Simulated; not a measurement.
# Bi_Zn (+1) in a 54-atom cell of ZnS (F-43m), part 2 of 2

One charge state (+1) of a substitutional impurity in ZnS (F-43m), run in a cell of 54 host atoms with 1 Zn taken out and 1 Bi put in.

Plane-wave PAW DFT, r2SCAN; relaxation and single points of a defect supercell at fixed charge in a uniform background.

So far: Set-up; Geometry, r2SCAN.

## (3) Single point on the relaxed structure

Level of this step: plane-wave PAW DFT, r2SCAN; single point of a charged defect supercell on the structure relaxed with r2SCAN; PAW set soft_1.

The relaxed structure is kept and the sampling changed to a 2×2×2 shifted mesh. This run also reports how far each state near the gap is spread.

The sampling is now a 2×2×2 shifted mesh.

qp1.point/input.yaml

```yaml
crystal:
  checkpoint: "../qp1.relax.run"
  host: checkpoint
total_charge: 1
basis:
  ecutwfc: 500
  xc_grid: 2
hamiltonian:
  xc: r2scan
  pseudopotentials: { kind: paw, paw: { folder: soft_1 } }
kpoints:
  mp_grid: { grid: [2, 2, 2], shift: [0.5, 0.5, 0.5] }
scf:
  occupations: { method: fermi_dirac, width: 0.01 }
  max_iter: 80
output:
  forces: true
  eigenvalues: true
  charged_corrections:
    epsilon: 6.09
    static_epsilon: 9.21
    defect_position: [0.666667, 0.333333, 0.666667]
  eigenstates: { localisation: true }
  populations: true
  band_densities: [{ bands: [v1, v1] }, { bands: [c1, c1] }]
  write_density: true
  write_potential: true
  volumetric_format: npy
checkpoint:
  read: "../qp1.relax.run"
  write: "../qp1.point.run"
  compress: false
  write_wavefunctions: false
  write_every: 100000
```

Started as:

```console
$ dft run input.yaml --threads 4 --pin off --max-ram 15073MiB --backend cpu --events-out ev --progress --plain --runs-dir out
```

Numbers of over 12 decimals in the logs are rounded to 6 here.

The program printed:

```text
[...]
crystal.checkpoint: the structure is that of <dir>, a `relax` run, at its step 7: its result, under r2scan at a charge of 1 e; 54 atoms read, 0 with a starting moment; crystal.structure_sha256 for this input is
[...]
Crystal: 54 atoms, lattice volume = 1057.178 Å³
Basis set: ecut = 500 eV, 26813 PW (Γ), exchange–correlation on 180×180×180 points (8 copies of the dense FFT grid, shifted against one another)
Bands: 298, of which v1, the nominal top of the filled ones, is band 244 counted from 1 (243 counted from 0)
Symmetry: 1 space group operations
[...]
k-points: 4 of 8 (time reversal used)
[...]
Stability of the state it starts from, as read at its close in the unpolarized treatment: not read negative (Ritz values of 1 − χ₀K, real part plus size of imaginary part, from 0.98 to 1.0, by its mixing steps under no symmetry)
[...]
SCF iter   8: F=-123395.128568 eV  HF=-123395.128568 eV  |F-HF|=2.33e-8  |Δ(HF+E_count)|=   1.56e-8  Δρ=2.69e-6  dr2=4.72e-8  dr2_τ=1.53e-9  ethr=2.05e-11  ⟨swp⟩=20.0  Hψ=12287  notcnv=0
SCF 1 converged in 8 iterations: F = -123395.128568 eV  dr2 = 4.72e-8
[...]
SCF converged after 8 iterations
Free energy (F): -123395.128568 eV
[...]
Internal energy: -123395.128568 eV  (E = F + TS)
E sigma→0 (E₀):  -123395.128568 eV
Fermi energy:    7.456616 eV
[...]
--- Forces (eV/Å), atoms counted from 1 ---
  atom   1  Zn     0.03211735     0.02166850     0.03149303
  atom   2  S     -0.02826806    -0.04608201    -0.01767979
  [... 8 atoms left out ...]
  atom  11  Zn     0.01418362     0.02597822     0.02420044
  [... 10 atoms left out ...]
  atom  22  S     -0.10122488    -0.10126295    -0.09640747
  [... 1 atom left out ...]
  atom  24  S      0.05383208     0.04848797     0.01965031
  [... 3 atoms left out ...]
  atom  28  S      0.04955619     0.01972327     0.05144755
  atom  29  Zn     0.00820428     0.04376433     0.04922677
  [... 10 atoms left out ...]
  atom  40  S      0.01910445     0.05108271     0.05341340
  atom  41  Zn     0.04416511     0.00387493     0.04548725
  [... 3 atoms left out ...]
  atom  45  Zn     0.04726563     0.05282971     0.00424679
  [... 1 atom left out ...]
  atom  47  Bi    -0.02440568    -0.02989178    -0.03712263
  [... 5 atoms left out ...]
  atom  53  Zn     0.02977731     0.01662630     0.02886033
  [... 1 atom left out ...]
  max |Σ_I F_I| component: 4.11e-4 eV/Å
--- Charged-cell corrections in eV (Makov–Payne, q = +1.000 e, ε = 6.090 of the electrons, 9.210 with the ions) ---
[...]
E_corr1          = +0.335193  (monopole, q²α_M/2εL)
  F Makov-Payne    = n/a  (the rows are of the electrons' constant alone; dft place-levels tells what screens the charge)
[...]
--- Band table (eV) ---
[...]
[... further k-points left out ...]
--- Löwdin populations: 54 sites ---
  site symbol       q [e]
     0     Zn     10.6709
     1      S      7.1197
  [... 8 atoms left out ...]
    10     Zn     10.6705
  [... 10 atoms left out ...]
    21      S      6.8815
  [... 1 atom left out ...]
    23      S      6.9167
  [... 3 atoms left out ...]
    27      S      6.9166
    28     Zn     10.6690
  [... 10 atoms left out ...]
    39      S      6.9164
    40     Zn     10.6689
  [... 3 atoms left out ...]
    44     Zn     10.6690
  [... 1 atom left out ...]
    46     Bi     14.1372
  [... 5 atoms left out ...]
    52     Zn     10.6705
  [... 1 atom left out ...]
  spilling = 0.010261 (of n_electrons = 488.000000)
--- Band densities, each state counted as filled ---
  window                                       electrons  max residual (eV)  cut levels
  bands: [v1, v1]                               2.000000             1.9e-9           0
  bands: [c1, c1]                               2.000000             3.2e-4           0
```

The job ended after 3.2 min (4 threads of Intel Xeon Platinum 8259CL at 2.50GHz (Skylake/Cascade Lake), shared host; peak memory 7.2 GiB).

Under r2SCAN at a 2×2×2 shifted mesh the largest force component on this structure is 0.10 eV/Å, so it isn't at rest in these settings.

States next to the filling edge at the first k-point, on the run's own zero (eigenstates.tsv). The participation number counts the atoms that a state is spread over, of 54; bands count from 0.

```csv
spin,band,energy (eV),occupation,participation,largest share on,share
both,238,5.248,2.00,38.9,S14,0.05
both,239,5.352,2.00,42.5,S44,0.03
both,240,5.353,2.00,42.5,S12,0.03
both,241,5.774,2.00,40.5,S50,0.04
both,242,5.775,2.00,40.5,S18,0.04
both,243,5.867,2.00,8.3,S40,0.17
both,244,8.688,0.00,5.9,Bi47,0.36
both,245,8.932,0.00,5.6,Bi47,0.38
both,246,8.940,0.00,5.6,Bi47,0.38
both,247,9.095,0.00,51.0,Bi47,0.04
both,248,9.762,0.00,43.9,Zn45,0.03
```

Under r2SCAN at the first k-point of a 2×2×2 shifted mesh, the highest filled state is spread over 8 of 54 atoms, and the lowest empty one, 2.82 eV above it, is spread over 6 of 54 atoms.

Löwdin populations of the atoms near the centre, and their excess over far atoms of the same element, which can also hold differences between inequivalent host sites (the log counts sites from 0):

```csv
atom,distance from the centre (Å),electrons,excess
Bi47,0.14,14.137,-
S22,2.48,6.882,-0.241
S28,2.68,6.917,-0.206
S24,2.69,6.917,-0.206
S40,2.69,6.916,-0.206
Zn29,3.86,10.669,-0.002
Zn45,3.86,10.669,-0.002
Zn41,3.86,10.669,-0.002
```

Smooth density of the highest filled band in the ac plane at fractional y = 0.333, through the centre, with atoms of Zn and Bi within 0.45 Å of it.

Ten even steps from '_' (-2.52 × 1e-2 Å⁻³) to '@' (4.41 × 1e-2 Å⁻³), each cell a mean:
```
--------------------==++------------------====------------------
------------------------------==++**++==------------------------
------------------------------==**@@@@##++==--------------------
------------------------------====**##**++==--------------------
------------------------------------====------------------------
----------------------------------==++********++==--------------
----------------------------------==##@@##++@@@@++==------------
**==--------------==**++------------++##++__::%%##==----------++
====----------------====------==++++====**====**##====++++==----
----------==----====------------++####++==**%%@@##====##%%**==--
----------====--====--------======++%%##++==++**++--==##@@##==--
====------------------------==========++++==--------==++##**==--
======--------------------------====----====----------======----
--==------------------------------------------------------------
----------------------------------------------------------------
**==----------------====----------------==++==--------------==++
**++==--======--------==----------====----++++----------------==
--==----======--------------------======------------------------
------------==--------------------------------------------------
--------------========------------====--------------------------
----------------======------------------------------------------
----------------------------------------------------------------
------------------====------======------====--------------------
------------------++##++----========----==**++------------------
```
Columns run along a (11.4 Å), rows up along c (11.4 Å). Atoms in or near the plane, at fractional coordinates: Zn at (0.00, 0.00), Zn at (0.01, 0.32), Zn at (0.01, 0.67), Zn at (0.32, 0.01), Zn at (0.33, 0.33), Zn at (0.33, 0.67), Zn at (0.67, 0.01), Zn at (0.67, 0.33), Bi at (0.67, 0.67).

Smooth density of the lowest empty band in the ac plane at fractional y = 0.333, through the centre, with atoms of Zn and Bi within 0.45 Å of it.

Values in units of 1e-2 Å⁻³, 13 rows by 16 columns, each cell a mean:
```
0.1 0.0 0.0 0.0 0.0 0.2 0.1 0.1 0.5 0.4 0.3 0.3 0.0 0.1 0.0 0.0
0.0 0.0 0.0 0.1 0.0 0.0 0.1 0.2 0.3 0.3 0.8 0.9 0.4 0.1 0.1 0.0
0.0 0.0 0.0 0.1 0.0 0.1 0.2 0.6 1.2 1.0 4.3 6.0 2.9 0.7 0.1 0.1
0.2 0.0 0.0 0.0 0.1 0.2 0.1 0.4 2.5 3.4 4.3 8.8 8.2 2.4 0.3 0.2
1.3 0.3 0.1 0.1 0.1 0.5 0.1 0.3 1.1 4.2 7.8 4.8 4.3 2.3 0.3 0.3
0.3 0.2 0.1 0.2 0.1 0.1 0.4 0.3 2.7 2.9 3.2 4.3 1.7 0.4 0.3 0.5
0.2 0.1 0.1 0.1 0.1 0.1 0.3 0.6 0.5 1.4 0.6 1.0 1.4 0.5 0.2 0.3
0.1 0.1 0.1 0.0 0.0 0.0 0.1 0.2 0.5 0.3 0.1 0.1 0.3 0.2 0.1 0.1
0.5 0.1 0.1 0.0 0.0 0.1 0.0 0.0 0.1 0.1 0.5 0.2 0.1 0.1 0.0 0.2
0.1 0.1 0.0 0.1 0.0 0.0 0.0 0.0 0.1 0.1 0.1 0.1 0.1 0.0 0.0 0.0
0.0 0.0 0.0 0.1 0.1 0.1 0.1 0.0 0.1 0.1 0.1 0.0 0.1 0.1 0.1 0.0
0.0 0.0 0.0 0.0 0.0 0.1 0.1 0.1 0.2 0.2 0.2 0.0 0.0 0.0 0.0 0.0
0.1 0.0 0.0 0.0 0.1 0.5 0.2 0.1 0.3 0.3 1.3 0.3 0.0 0.0 0.0 0.1
```
Columns run along a (11.4 Å), rows up along c (11.4 Å). Atoms in or near the plane, at fractional coordinates: Zn at (0.00, 0.00), Zn at (0.01, 0.32), Zn at (0.01, 0.67), Zn at (0.32, 0.01), Zn at (0.33, 0.33), Zn at (0.33, 0.67), Zn at (0.67, 0.01), Zn at (0.67, 0.33), Bi at (0.67, 0.67).

Valence density in the ac plane at fractional y = 0.333, through the centre, with atoms of Zn and Bi within 0.45 Å of it. It is the smooth field of the valence electrons, not physical close to the nuclei.

Ten steps, logarithmic in the rise over the least value, from '0' (0 e/Å³) to '9' (32 e/Å³), each cell a mean:
```
87311111147742111111377421111126
33211222212221112221122211222212
10001122211000011111100001122221
00000112211000000111100000012221
00000001111000000011100000001111
10000001121000000012331000000111
52000001356310000024554210000135
97310001379841000014666521000148
87411111147752111112466531101125
23211222212321112211134431111111
10001122211000012221111111111221
10000112221000001222100000011221
10000001111000000111100000000111
10000000111000000011110000000111
31000001245410000012442100000124
96200001269851000013797310000147
98411111137862111112588521111126
44311222212332112221134321122212
11111122211000012222111111122221
00000112211000001122110000012221
00000001111000000111110000001111
10000001221000000011210000000111
41000001366310000013663100000245
95200001379831001113798310000158
```
Columns run along a (11.4 Å), rows up along c (11.4 Å). Atoms in or near the plane, at fractional coordinates: Zn at (0.00, 0.00), Zn at (0.01, 0.32), Zn at (0.01, 0.67), Zn at (0.32, 0.01), Zn at (0.33, 0.33), Zn at (0.33, 0.67), Zn at (0.67, 0.01), Zn at (0.67, 0.33), Bi at (0.67, 0.67).

From the caveats of place-levels on the r2SCAN run of this state at a 2×2×2 shifted mesh, each cut to its opening words:

- charge +1: its sublattices stand up to 0.0075 Å off the host's, which by the two runs' forces adds about +0.01 eV to its energy against the host's, and moves the band [...]

## (4) Outcome

| Property | Result |
| --- | --- |
| charge | +1 |
| total moment | none, the run has no spin polarisation |
| energy gained in the first finished relaxation of this state as set up | 4.13 eV, from the randomly displaced start |
| largest displacement from the ideal sites | 0.35 Å |
| neighbours of Bi47 | S 2.62, S 2.64, S 2.64, S 2.65, Zn 3.79, Zn 3.79, Zn 3.79 Å |
| correction by place-levels, image charge and alignment (r2SCAN) | 0.46 eV |
| move of Bi47 off its site | 0.13 Å |
| highest filled state at the first k-point | spread over 8 of 54 atoms |
| lowest empty state at the first k-point | 2.82 eV above it, spread over 6 of 54 atoms |

**Reading.** At charge +1 the cell relaxes by 4.13 eV from its start (a figure that depends in part on that start) in its first finished relaxation; after the last one (r2SCAN) atoms stand up to 0.35 Å from the ideal sites; at the first k-point the highest filled state is spread over 8 of 54 atoms and the lowest empty one lies 2.82 eV above it. place-levels (r2SCAN) holds charge +1 at 0 μB, and puts (+1/0) at 2.07 eV above the valence top, with a gap of 2.70 eV. The energy fell by 4.127 eV from the randomly displaced start; against the sites as typed, S40 ends farthest off, by 0.35 Å, once the mean shift is taken out. Against a neutral run at the same places, place-levels reads the difference in charge as narrow (0.75 Å where it is widest against the cell, wide from 1.62 Å); the carrier so read can be that of either run. What this leaves open: r2SCAN makes the gap too small and tends to spread out bound carriers; spin–orbit coupling, which can matter with heavy atoms, is left out; force components of up to 0.10 eV/Å remain in a run at the final settings.

[Logs are printed without paths, hosts, clocks, repeated set-up lines and the standing remarks that a program may print on its own settings, such as how far it seeks lower states.]

[Hosts, paths, dates, database ids (printed as entryN), source tags and the programs' standing remarks are cut or masked in the printed files.]

[A defect's name tells the site on which it was built; relaxed atoms can leave that site.]

[For some hosts the program warned that the k-mesh of the response run may be too coarse for force constants and the static dielectric constant; such warnings are not shown here.]
